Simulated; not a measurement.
# BN: hot electrons and the phonons, part 2 of 2

How does electronic heating change the bonding of BN?

DFT PBE, scalar-relativistic, plane waves, PAW.

So far. Step 9 (Ground state, smearing width 0.9 eV, width 0.9 eV): Against step 7 (now smearing width 0.9 eV and width 0.9 eV), the free energy moves by -8.8 meV an atom, the gap on the ground-state mesh goes from 5.23 to 5.24 eV and the pressure goes from 0.01 to 0.66 GPa. The relaxed cell has a = 2.555, c = 4.225 Å (conventional setting).

### Step 12. Dispersion with thermal carriers, carrier screening no

The reference: the carriers enter the force constants, but the long-range dipole term is left unscreened.

This step: DFT PBE, scalar-relativistic, plane waves, PAW.

input.yaml

```yaml
crystal:
  lattice:
    - [2.5545414624, 0.0, 0.0]
    - [-1.2772707312, 2.2122978014, 0.0]
    - [0.0, 0.0, 4.224553678]
  atoms:
    - { symbol: B, position: [0.6666666667, 0.3333333333, 0.9998056316] }
    - { symbol: B, position: [0.3333333333, 0.6666666667, 0.4998056316] }
    - { symbol: "N", position: [0.6666666667, 0.3333333333, 0.6251943684] }
    - { symbol: "N", position: [0.3333333333, 0.6666666667, 0.1251943684] }
kpoints:
  mp_grid: { grid: [16, 16, 8] }
hamiltonian:
  xc: pbe
scf:
  occupations: { method: fermi_dirac, width: 0.3 }
  n_extra_bands: 10
output:
  eigenvalues: true
phonons:
  method: dfpt
  qmesh: [2, 2, 2]
  temperatures: { t_max: 1000, t_step: 50 }
  qpath:
    path:
      - [[0.0, 0.0, 0.0], [0.5, 0.0, 0.0], [0.33333333, 0.33333333, 0.0], [0.0, 0.0, 0.0], [0.0, 0.0, 0.5], [0.5, 0.0, 0.5], [0.33333333, 0.33333333, 0.5], [0.0, 0.0, 0.5]]
      - [[0.5, 0.0, 0.5], [0.5, 0.0, 0.0]]
      - [[0.33333333, 0.33333333, 0.5], [0.33333333, 0.33333333, 0.0]]
    npoints: 10
```

Command:

```console
dft run input.yaml --threads 4 --pin off --max-ram 8192MiB --backend cpu --events-out ev --progress --plain --runs-dir out
```

It took 87 s on 4 threads of Arm Neoverse V1, shared host; peak memory 1 GiB.

This step gave:

| Quantity | Value |
| --- | --- |
| free energy | -1084.4829 eV |
| energy per atom | -271.1207 eV |
| CBM k | 0.3125, 0.3125, 0 |
| ε static absent | rigid_motions_undeclared |
| lowest on path | 0 cm⁻¹ |
| zero point energy | 0.6189 eV/cell |
| unstable on mesh | no |
| share imaginary | 0 |
| highest frequency | 1259 cm⁻¹ |
| mean frequency | 831.9 cm⁻¹ |
| Debye temperature moment2 | 1603 K, from the second moment of the spectrum |
| log mean frequency | 792.1 cm⁻¹ |
| gap on the ground-state mesh | 5.303 eV |
| direct gap on the ground-state mesh | 8.235 eV |

ε∞:

```
4.57 0.00 0.00
0.00 4.57 0.00
0.00 0.00 4.73
```

Born charge (rows field, columns displacement) (e), principal values of the symmetric part by kind of site:

```
atom  atoms with these values    low  middle   high   mean
  B1                        2   1.85    1.85   1.95   1.88
  N3                        2  -1.95   -1.85  -1.85  -1.88
```

In full for B1:

```
1.85 0.00 0.00
0.00 1.85 0.00
0.00 0.00 1.95
```

LO-TO term included. The phonon branches at the labelled points (cm⁻¹):

```
    point  branch 1  branch 2  branch 3  branch 4  branch 9  branch 10  branch 11  branch 12
        Γ         0         0         0       472      1006       1040       1110       1260
  halfway       322       362       550       582      1003       1011       1013       1226
        M       478       596       684       825       977        999       1075       1109
  halfway       580       633       756       804       974       1000       1057       1066
        K       721       721       726       795       940        996        996       1048
  halfway       404       414       590       644       976        996       1031       1204
        Γ         0         0         0       472      1006       1040       1110       1260
  halfway       186       186       333       438      1026       1026       1158       1239
        A       340       340       340       340       992        992       1210       1210
  halfway       470       470       547       547       975        975       1185       1185
        L       586       586       616       616       995        995       1132       1132
  halfway       578       578       704       704       977        977       1095       1095
        H       577       577       811       811       999        999       1035       1035
  halfway       524       524       561       561       984        984       1171       1171
        A       340       340       340       340       992        992       1210       1210
jump to L       586       586       616       616       995        995       1132       1132
  halfway       511       591       655       708       964        996       1104       1121
        M       478       596       684       825       977        999       1075       1109
jump to H       577       577       811       811       999        999       1035       1035
  halfway       631       631       752       866       953       1017       1017       1035
        K       721       721       726       795       940        996        996       1048
```

The phonon density of states has structure finer than the step of the table below, so its rows give means over 50 cm⁻¹, whole bins alone (the curve runs from 5 to 1265 cm⁻¹). Peaks (cm⁻¹: height): 575.0: 0.0166, 935.0: 0.0413, 975.0: 0.0531.

Tetrahedra on 28 28 16, mean over bins of 10 cm⁻¹. The phonon density of states by wavenumber; means over each step:

```
wavenumber (cm⁻¹)  phonon density of states (1/cm⁻¹/cell)
               50                                  4.5e-5
              100                                  1.9e-4
              150                                  4.4e-4
              200                                  8.2e-4
              250                                 0.00133
              300                                 0.00203
              350                                 0.00297
              400                                 0.00431
              450                                 0.00651
              500                                 0.00979
              550                                  0.0133
              600                                  0.0140
              650                                  0.0113
              700                                  0.0100
              750                                 0.00910
              800                                 0.00880
              850                                  0.0109
              900                                  0.0245
              950                                  0.0396
             1000                                  0.0299
             1050                                  0.0110
             1100                                 0.00987
             1150                                 0.00940
             1200                                 0.00726
```

Harmonic. Thermo, by row:

```
T (K)  F_vib (meV/atom)  S (J/mol-atom/K)  C_V (J/mol-atom/K)
    0             154.7                 0                   0
   50             154.7             0.015               0.046
  100             154.7             0.137               0.457
  150             154.5              0.52               1.655
  200             154.1             1.249                3.61
  250             153.2             2.305                5.98
  300             151.7             3.611               8.407
  350             149.4              5.08               10.66
  400             146.4             6.635               12.64
  450             142.5             8.224               14.33
  500             137.8              9.81               15.75
  550             132.4             11.37               16.94
  600             126.1             12.89               17.94
  650               119             14.36               18.77
  700             111.2             15.77               19.48
  750             102.7             17.14               20.08
  800             93.45             18.45               20.59
  850             83.56             19.71               21.03
  900             73.03             20.93               21.41
  950             61.88             22.09               21.73
 1000             50.14             23.21               22.02
```

C_V, S against temperature; values in J/mol-atom/K:

```
temperature (K)    C_V      S
              0      0      0
             50  0.046  0.015
            100  0.457  0.137
            150   1.66   0.52
            200   3.61   1.25
            250   5.98   2.31
            300   8.41   3.61
            350   10.7   5.08
            400   12.6   6.63
            450   14.3   8.22
            500   15.7   9.81
            550   16.9   11.4
            600   17.9   12.9
            650   18.8   14.4
            700   19.5   15.8
            750   20.1   17.1
            800   20.6   18.5
            850   21.0   19.7
            900   21.4   20.9
            950   21.7   22.1
           1000   22.0   23.2
```

No LO-TO term; unit eigenvectors of the mass-weighted matrix. Modes at Γ, with each element's share of the kinetic energy:

```
mode  frequency (cm⁻¹)  symmetry  B %  N %
   1               0.0         -   44   56
   2               0.0         -   44   56
   3               0.0         -   44   56
   4             471.8        E2   40   60
   5             471.8        E2   40   60
   6             939.2        E2   60   40
   7             939.2        E2   60   40
   8             949.3        B1   25   75
   9            1006.0        A1   56   44
  10            1039.9        E1   56   44
  11            1039.9        E1   56   44
  12            1110.0        B1   75   25
```

Displacements in mode 4 (471.8 cm⁻¹), the largest set to 1:
```
B1  -0.93  0.67  0.00
B2   0.93 -0.67  0.00
N3   1.00 -0.72  0.00
N4  -1.00  0.72  0.00
```

Displacements in mode 12 (1110.0 cm⁻¹), the largest set to 1:
```
B1   0.00  0.00 -1.00
B2   0.00  0.00  1.00
N3   0.00  0.00 -0.51
N4   0.00  0.00  0.51
```

Lowest modes at the softest wavevector of the mesh; phase exp(i q.(R + tau)). The modes at q = (0.000, 0.000, 0.500) (shares of kinetic energy by element, %):

```
mode  frequency (cm⁻¹)  B %  N %
   1             339.7   42   58
   2             339.7   42   58
   3             339.7   42   58
   4             339.7   42   58
   5             625.1   41   59
   6             625.1   41   59
```

Displacements in mode 3 (339.7 cm⁻¹), the largest set to 1, in the home cell (x, y, z of the real part, then of the imaginary part):
```
B1   0.00  0.02  0.00  0.00  0.08  0.00
B2   0.27 -1.00  0.00 -0.18 -0.05  0.00
N3   0.27 -1.00  0.00 -0.18 -0.03  0.00
N4   0.06 -0.25  0.00 -0.04 -0.09  0.00
```

Displacements in mode 6 (625.1 cm⁻¹), the largest set to 1, in the home cell (x, y, z of the real part, then of the imaginary part):
```
B1   0.00  0.00 -0.48  0.00  0.00 -0.14
B2   0.00  0.00  1.00  0.00  0.00 -0.07
N3   0.00  0.00  0.68  0.00  0.00 -0.14
N4   0.00  0.00  0.94  0.00  0.00  0.10
```

Phonopy on the run's constants, 21x21x13 mesh, Gaussian sigma 9.4 cm⁻¹. Modes against wavenumber; read off at these points; values in 1/cm⁻¹/cell:

```
wavenumber (cm⁻¹)        B        N
                0   1.0e-5   1.0e-5
               25        0        0
               50   1.7e-5   2.7e-5
               75   4.3e-5   6.0e-5
              100   8.0e-5   1.0e-4
              125   1.6e-4   2.0e-4
              150   2.0e-4   2.5e-4
              175   2.5e-4   3.3e-4
              200   3.8e-4   5.0e-4
              225   4.4e-4   5.8e-4
              250   6.3e-4   8.2e-4
              275   6.2e-4   8.0e-4
              300   9.2e-4  0.00119
              325  0.00108  0.00140
              350  0.00128  0.00165
              375  0.00149  0.00192
              400  0.00201  0.00261
              425  0.00221  0.00286
              450  0.00267  0.00349
              475  0.00373  0.00489
              500  0.00417  0.00546
              525  0.00486  0.00628
              550  0.00582  0.00729
              575  0.00705  0.00844
              600  0.00639  0.00789
              625  0.00505  0.00641
              650  0.00503  0.00656
              675  0.00453  0.00606
              700  0.00421  0.00578
              725  0.00402  0.00571
              750  0.00362  0.00527
              775  0.00336  0.00495
              800  0.00360  0.00571
              825  0.00334  0.00549
              850  0.00413  0.00713
              875  0.00549  0.00910
              900   0.0111   0.0147
              925   0.0152   0.0179
              950   0.0183   0.0189
              975   0.0243   0.0219
             1000   0.0179   0.0136
             1025  0.00858  0.00424
             1050  0.00847  0.00225
             1075  0.00732  0.00184
             1100  0.00762  0.00241
             1125  0.00774  0.00280
             1150  0.00609  0.00284
             1175  0.00514  0.00290
             1200  0.00445  0.00285
             1225  0.00349  0.00245
             1250  0.00147  0.00110
             1275   4.2e-5   3.3e-5
             1300        0        0
```

Harmonic mean-square displacement, third of the trace. U eq, by row:

```
T (K)  B1 U_eq (Å²)  B2 U_eq (Å²)  N3 U_eq (Å²)  N4 U_eq (Å²)
    0       0.00203       0.00203        0.0017        0.0017
  100       0.00205       0.00205       0.00172       0.00172
  300       0.00236       0.00236       0.00203       0.00203
  600       0.00332       0.00332       0.00293       0.00293
```

U (Cartesian) at 300 K (Å²), principal values of the symmetric part by kind of site:

```
atom  atoms with these values     low  middle    high    mean
  B1                        2  0.0023  0.0024  0.0024  0.0024
  N3                        2  0.0019  0.0021  0.0021  0.0020
```

In full for B1:

```
0.0024 0.0000 0.0000
0.0000 0.0024 0.0000
0.0000 0.0000 0.0023
```

Transverse modes. Lines of the infrared spectrum (strongest = 100):

```
position (cm⁻¹)  label  IR intensity ((D/A)^2/amu), degenerate modes summed, relative
            472     E2                                                            0.0
            939     E2                                                            0.0
            949     B1                                                            0.0
           1006     A1                                                             56
           1040     E1                                                            100
           1110     B1                                                            0.0
```

### Step 13. Dispersion with thermal carriers, carrier screening yes

Changes to input.yaml since step 12:

```diff
@@ -29 +29,2 @@
     npoints: 10
+  carrier_screening: true
```

It took 88 s on 4 threads; peak memory 1 GiB; 5.6 min of CPU time.

This step gave:

| Property | Result |
| --- | --- |
| highest frequency | 1223 cm⁻¹ |
| mean frequency | 829.8 cm⁻¹ |
| Debye temperature moment2 | 1598 K, from the second moment of the spectrum |
| log mean frequency | 790.5 cm⁻¹ |

ε∞:

```
4.57 0.00 0.00
0.00 4.57 0.00
0.00 0.00 4.73
```

For the highest frequency, step 12 gave 1259 cm⁻¹; this run, with with carrier screening, gives 1223 cm⁻¹ (-3 %).

### Step 14. Summary of results

| Item | Value |
| --- | --- |
| Fermi-Dirac width x as an electron temperature (eV), first and last | 0.05 and 0.9 |
| electron temperature (K), first and last | 580 and 10444 |
| pressure change (GPa), first and last | 0.002 and 0.663 |
| gap between the band sets (eV), first and last | 5.227 and 5.235 |
| Fermi level - valence top (eV), first and last | 2.627 and 2.820 |
| largest force component (eV/Å), first and last | 0.0011 and 0.0371 |
| highest Γ mode (cm⁻¹), first and last | 1110 and 1095 |
| lowest optical Γ mode (cm⁻¹), first and last | 471.8 and 468 |

In words: With a Fermi–Dirac width of 0.9 eV the highest zone-centre frequency falls by 1.4 %. The highest zone-centre frequency goes from 1110 to 1095 cm⁻¹ at the last point. At the last point the carriers raise the mean pressure on the clamped cell by 0.7 GPa. Frequencies are ranked by size, not followed by pattern, so where modes cross a single mode can soften far more than these figures show. In the members of the series only the zone centre was solved for the phonons. The ions stay cold while the electrons are hot.

[Launcher and loader lines and one remark on files are left out of these logs.]

[Logs are printed without paths, hosts, clocks, repeated set-up lines and the standing remarks that a program may print on its own settings, such as how far it seeks lower states.]

[Hosts, paths, dates, database ids (printed as entryN), source tags and the programs' standing remarks are cut or masked in the printed files.]
